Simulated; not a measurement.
# MgB2C2 (Pnnm):Mg_B, thermodynamic levels from a 80-atom cell, part 2 of 2

Charge states of Mg_B in MgB2C2 (Pnnm), set against the band edges. Model: a cell of 80 host atoms with 1 B taken out and 1 Mg put in.

Place-levels on PBEsol runs: charge-transition levels and formation energies with image-charge correction and potential alignment at the atomic sites.

So far. Step 3 (Levels against the band edges, PBEsol): Under PBEsol the gap is 1.27 eV, (0/−1) 0.69 eV.

## Step 4: Effect of the sampling

The relaxations' own energies give the levels at their sampling, for comparison.

levels.relax_mesh.yaml is levels.point.yaml with these lines changed:

```diff
-  run: host.point.run
-states: [qm1.point.run, q0_M1.point.run]
-geometry_from:
-  qm1.point.run: qm1.relax.run
-  q0_M1.point.run: q0_M1.relax.run
-  host.point.run: host.relax.run
+  run: host.relax.run
+states: [qm1.relax.run, q0_M1.relax.run]
```

Launch:

```sh
> dft place-levels levels.relax_mesh.yaml -- --threads 4 --pin off --max-ram 6594MiB
```

Numbers of over 12 decimals in the logs are rounded to 6 here.

The log of the run:

```text
(0/-1) 0.743 eV above the valence edge, 0.549 eV under the conduction edge
formation energy of charge 0: +3.433 eV with the Fermi level at the valence edge
formation energy of charge -1: +4.176 eV with the Fermi level at the valence edge
[...]
[... the lines on each state left out ...]
```

Run time: 30 s. Hardware: 4 threads of Arm Neoverse V2, shared host.

Levels between neighbouring charges, in eV above the valence top:

```csv
,gap (eV),(0/−1)
the zone centre alone,1.29,0.74
a 2×2×2 shifted mesh,1.27,0.69
```

Going from the zone centre alone to a 2×2×2 shifted mesh moves the levels that carry no band-filling term by up to 0.05 eV and formation energies against the elements by up to 0.34 eV.

## Step 5: Levels against the band edges, r2SCAN

r2SCAN on the same structure is run to see how far the result rests on the functional, though not on the errors that semilocal functionals share; the sampling changes too, to the zone centre alone, so differences hold both changes.

File qm1.r2scan/input.yaml:

```yaml
crystal:
  checkpoint: "../qm1.relax.run"
  host: checkpoint
total_charge: -1
basis:
  ecutwfc: 500
  xc_grid: 2
hamiltonian:
  xc: r2scan
kpoints:
  mp_grid: { grid: [1, 1, 1] }
scf:
  occupations: { method: fermi_dirac, width: 0.01 }
  max_iter: 100
output:
  forces: true
  eigenvalues: true
  charged_corrections:
    epsilon: [10.49, 6.47, 9.37]
    static_epsilon: [15.98, 10.31, 13.23]
    defect_position: [0.423087, 0.806538, 0.5]
  eigenstates: { localisation: true }
  populations: true
  band_densities: [{ bands: [v1, v1] }, { bands: [c1, c1] }]
  write_density: true
  write_potential: true
  volumetric_format: npy
  elf: true
checkpoint:
  write: "../qm1.r2scan.run"
  compress: false
  write_wavefunctions: false
  write_every: 100000
```

It took 12 s on 4 threads of Arm Neoverse V2, shared host; peak memory 1.2 GiB; 47 s of CPU time.

File levels.r2scan.yaml:

```yaml
host:
  run: host.r2scan.run
states: [qm1.r2scan.run, q0_M1.r2scan.run]
geometry_from:
  qm1.r2scan.run: qm1.relax.run
  q0_M1.r2scan.run: q0_M1.relax.run
  host.r2scan.run: host.relax.run
chemical_potentials:
  B:
    energy: -156.553983
    dataset: "<sha256 of the dataset>"
  Mg:
    energy: -1926.408907
    dataset: "<sha256 of the dataset>"
```

Launch:

```sh
> dft place-levels levels.r2scan.yaml -- --threads 4 --pin off --max-ram 6594MiB
```

The log of the run:

```text
(0/-1) 0.893 eV above the valence edge, 0.719 eV under the conduction edge
formation energy of charge 0: +3.649 eV with the Fermi level at the valence edge
formation energy of charge -1: +4.542 eV with the Fermi level at the valence edge
  edges by r2scan of host.levels_from (<dir>), its mesh sampled to repeats of 8.53 Å (the valence edge +0.000 eV and the conduction edge -0.016 eV from those of the host's own run), gap 1.612 eV; the host is sampled to repeats of 8.53 Å
[... the lines on each state left out ...]
```

Elapsed: 54 s, on 4 threads.

Under r2SCAN the gap is 1.61 eV, (0/−1) 0.89 eV.

## Step 6: Levels against the band edges, LDA

LDA on the same structure is run to see how far the result rests on the functional, though not on the errors that semilocal functionals share.

File qm1.lda/input.yaml:

```yaml
crystal:
  checkpoint: "../qm1.relax.run"
  host: checkpoint
total_charge: -1
basis:
  ecutwfc: 420
  xc_grid: 2
hamiltonian:
  xc: lda
kpoints:
  mp_grid: { grid: [1, 1, 1] }
scf:
  occupations: { method: fermi_dirac, width: 0.01 }
  max_iter: 100
output:
  forces: true
  eigenvalues: true
  charged_corrections:
    epsilon: [10.49, 6.47, 9.37]
    static_epsilon: [15.98, 10.31, 13.23]
    defect_position: [0.423087, 0.806538, 0.5]
checkpoint:
  write: "../qm1.lda.run"
  compress: false
  write_wavefunctions: false
  write_every: 100000
```

Elapsed: 4.7 s, on 4 threads; peak memory 0.84 GiB.

File levels.lda.yaml:

```yaml
host:
  run: host.lda.run
states: [qm1.lda.run, q0_M1.lda.run]
geometry_from:
  qm1.lda.run: qm1.relax.run
  q0_M1.lda.run: q0_M1.relax.run
  host.lda.run: host.relax.run
chemical_potentials:
  B:
    energy: -149.773834
    dataset: "<sha256 of the dataset>"
  Mg:
    energy: -1901.605549
    dataset: "<sha256 of the dataset>"
```

Launch:

```sh
> dft place-levels levels.lda.yaml -- --threads 4 --pin off --max-ram 6594MiB
```

The log of the run:

```text
(0/-1) 0.710 eV above the valence edge, 0.589 eV under the conduction edge
formation energy of charge 0: +3.342 eV with the Fermi level at the valence edge
formation energy of charge -1: +4.052 eV with the Fermi level at the valence edge
  edges by lda of host.levels_from (<dir>), its mesh sampled to repeats of 8.53 Å (the valence edge -0.000 eV and the conduction edge -0.012 eV from those of the host's own run), gap 1.299 eV; the host is sampled to repeats of 8.53 Å
[... the lines on each state left out ...]
```

The job ended after 30 s (4 threads).

Under LDA the gap is 1.30 eV, (0/−1) 0.71 eV; the stage before (r2SCAN) gave a gap of 1.61 eV and levels within 0.18 eV of these.

## Step 7: The ladder

Levels between neighbouring charges, in eV above each run's own valence top:

|  | gap (eV) | (0/−1) | CPU time a state at this stage (restarts are quicker than cold starts) |
| --- | --- | --- | --- |
| PBEsol, 2×2×2 shifted mesh | 1.27 | 0.69 | 6.3 min |
| r2SCAN on PBEsol structures, zone centre alone | 1.61 | 0.89 | 1.9 min |
| LDA on PBEsol structures, zone centre alone | 1.30 | 0.71 | 33 s |

## Step 8: What came out

| Property | Result |
| --- | --- |
| gap of the host | 1.27 eV (PBEsol) |
| level (0/minus 1) | 0.69 eV above the valence top |
| lowest of the charges placed, just above the valence top (0.02 eV) | 0 |
| lowest of the charges placed, just below the conduction bottom (0.02 eV) | −1 |
| lowest formation energy at mid-gap of the charges run, elemental references | 3.78 eV |

**Reading.** Of the charges placed (−1 and 0), the lowest changes at 0.69 eV (0/−1) above the valence top, in a gap of 1.27 eV. Charges above 0 and below −1 were not placed, so these runs say nothing of levels that involve them. States placed: 0 at 1 μB; −1 at 0 μB. Other spin states or structures, where not listed, weren't placed. At charge −1 and 0 the atom put in ends up to 1.1 Å from its starting place, so the name tells the start alone and the levels can join different sites. Going from the zone centre alone to a 2×2×2 shifted mesh moves the levels that carry no band-filling term by up to 0.05 eV and formation energies against the elements by up to 0.34 eV. Charge −1 ran without spin polarisation alone, with filled and empty levels under 1 eV apart; a triplet, if lower, would move its levels. What this leaves open: the images are only 8.5 Å apart; PBEsol makes the gap too small and tends to spread out bound carriers; force components of up to 0.36 eV/Å remain in a run at the final settings.

[Logs are printed without paths, hosts, clocks, repeated set-up lines and the standing remarks that a program may print on its own settings, such as how far it seeks lower states.]

[Hosts, paths, dates, database ids (printed as entryN), source tags and the programs' standing remarks are cut or masked in the printed files.]

[Where a table of states has a column of steps, it counts the stored structures, which are thinned; the runs took as many ionic steps or more.]

[A defect's name tells the site on which it was built; relaxed atoms can leave that site.]

[For some hosts the program warned that the k-mesh of the response run may be too coarse for force constants and the static dielectric constant; such warnings are not shown here.]
